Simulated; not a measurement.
Records of electronic-structure calculations.

### Collinear magnetic orders of FeSi (Fersilicite)

The structure is cubic, space group P2_13 (No. 198). Conventional cell: a = 4.467 Å, b = 4.467 Å, c = 4.467 Å, α = 90.00°, β = 90.00°, γ = 90.00°. Nearest to Fe lie 7 Si at 2.24 to 2.51 Å. Nearest to Si lie 7 Fe at 2.24 to 2.51 Å. Farther neighbours are not listed.

```xyz
8
Lattice="4.4670 0.0000 0.0000 0.0000 4.4670 0.0000 0.0000 0.0000 4.4670" Properties=species:S:1:pos:R:3 pbc="T T T"
Fe    0.5986    0.5986    0.5986
Fe    1.6349    3.8684    2.8321
Fe    2.8321    1.6349    3.8684
Fe    3.8684    2.8321    1.6349
Si    3.7724    3.7724    3.7724
Si    2.9281    0.6946    1.5389
Si    1.5389    2.9281    0.6946
Si    0.6946    1.5389    2.9281
```

```yaml
method: PBE; plane-wave spin-polarised DFT, collinear, PAW, self-consistent single point; PAW set soft_1 (and 1 further level or step)
program: unnamed code
settings_of_one_run: cutoff 420 eV, 8×8×8 k-mesh, Fermi-Dirac occupations, smearing width 0.05 eV, search for lower states off, start orbitals atoms, PAW set soft 1
cost: 3 runs, 6 min in all on 4 threads of Arm Neoverse V1, shared host (the runs of this entry)
notes: The database entry behind the starting cell differs from later determinations by our own check (about 0.5 % short). The program’s warnings: seeded moment not kept. Functional: PBE. The cell is a database entry; whether it is the phase that this substance takes at low temperature was not checked, so the results belong to this structure alone. The program’s own search for lower states was off in the run that this rests on.
lowest_state_found: non-magnetic
starts_that_kept_a_moment: 0 of 3
```

None of the 3 starts keeps a moment, so these runs find no magnetism at this level; orders in larger cells may still exist. The runs' energies spread over under 0.001 meV an atom.

[Logs and program files are shortened in this print: banners, set-up blocks, solver, clock and traceback lines can be left out without a mark of their own.]

[Logs are printed without paths, hosts, clocks, repeated set-up lines and the standing remarks that a program may print on its own settings, such as how far it seeks lower states.]

[Hosts, paths, dates, database ids (printed as entryN), source tags and the programs' standing remarks are cut or masked in the printed files.]

[Where a cell is said to come from a database of computed structures, the database is the Materials Project.]
